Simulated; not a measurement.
All by the program, LDA, independent particles, without spin-orbit coupling, without spin polarisation; meshes and broadenings differ.

Question: Order these by least direct gap, lowest first.
A. GaS (P6_3/mmc), 21.6 Å³ an atom
B. HfS2 (P-3m1), 23.2 Å³ an atom
C. ZnS (P6_3mc), 19.6 Å³ an atom
D. RuS2 (Pa-3), 14.7 Å³ an atom

Answer: D (0.92 eV), A (1.40 eV), B (1.83 eV), C (1.99 eV).

For reference: ZnS, least direct gap 1.99 eV, ε∞ = 6.61 along the first axis, strongest peak along the first axis at 6.79 eV; HfS2, least direct gap 1.83 eV, ε∞ = 11.41 along the first axis, strongest peak along the first axis at 2.47 eV; GaS, least direct gap 1.40 eV, ε∞ = 7.93 along the first axis, strongest peak along the first axis at 4.84 eV; RuS2, least direct gap 0.92 eV, ε∞ = 17.33 along the first axis, strongest peak along the first axis at 3.03 eV.

Measured cost of this study's runs, whether or not they are used above (cutoff 420 eV), on shared hosts:

| run | level | formula | atoms | k-mesh | dense mesh | hardware | wall time |
| --- | --- | --- | --- | --- | --- | --- | --- |
| SCF and bands | PBE | ZnS | 4 | 7×7×4 | – | 4 threads of Arm Neoverse V1 | 3.7 s |
| SCF and optical response | LDA | ZnS | 4 | 7×7×4 | 9×9×4 | 4 threads of Arm Neoverse V1 | 79 s |
| SCF and bands | PBE | HfS2 | 3 | 7×7×4 | – | 4 threads of Intel Xeon Platinum 8488C (Sapphire Rapids) | 3 s |
| SCF and optical response | LDA | HfS2 | 3 | 7×7×4 | 9×9×4 | 4 threads of Intel Xeon Platinum 8488C (Sapphire Rapids) | 50 s |
| SCF and bands | PBE | GaS | 8 | 7×7×2 | – | 4 threads of Arm Neoverse V1 | 6.5 s |
| SCF and optical response | LDA | GaS | 8 | 7×7×2 | 9×9×2 | 4 threads of Arm Neoverse V1 | 2.6 min |
| SCF and bands | PBE | RuS2 | 12 | 4×4×4 | – | 4 threads of Arm Neoverse V1 | 9 s |
| SCF and optical response | LDA | RuS2 | 12 | 4×4×4 | 4×4×4 | 4 threads of Arm Neoverse V1 | 68 s |
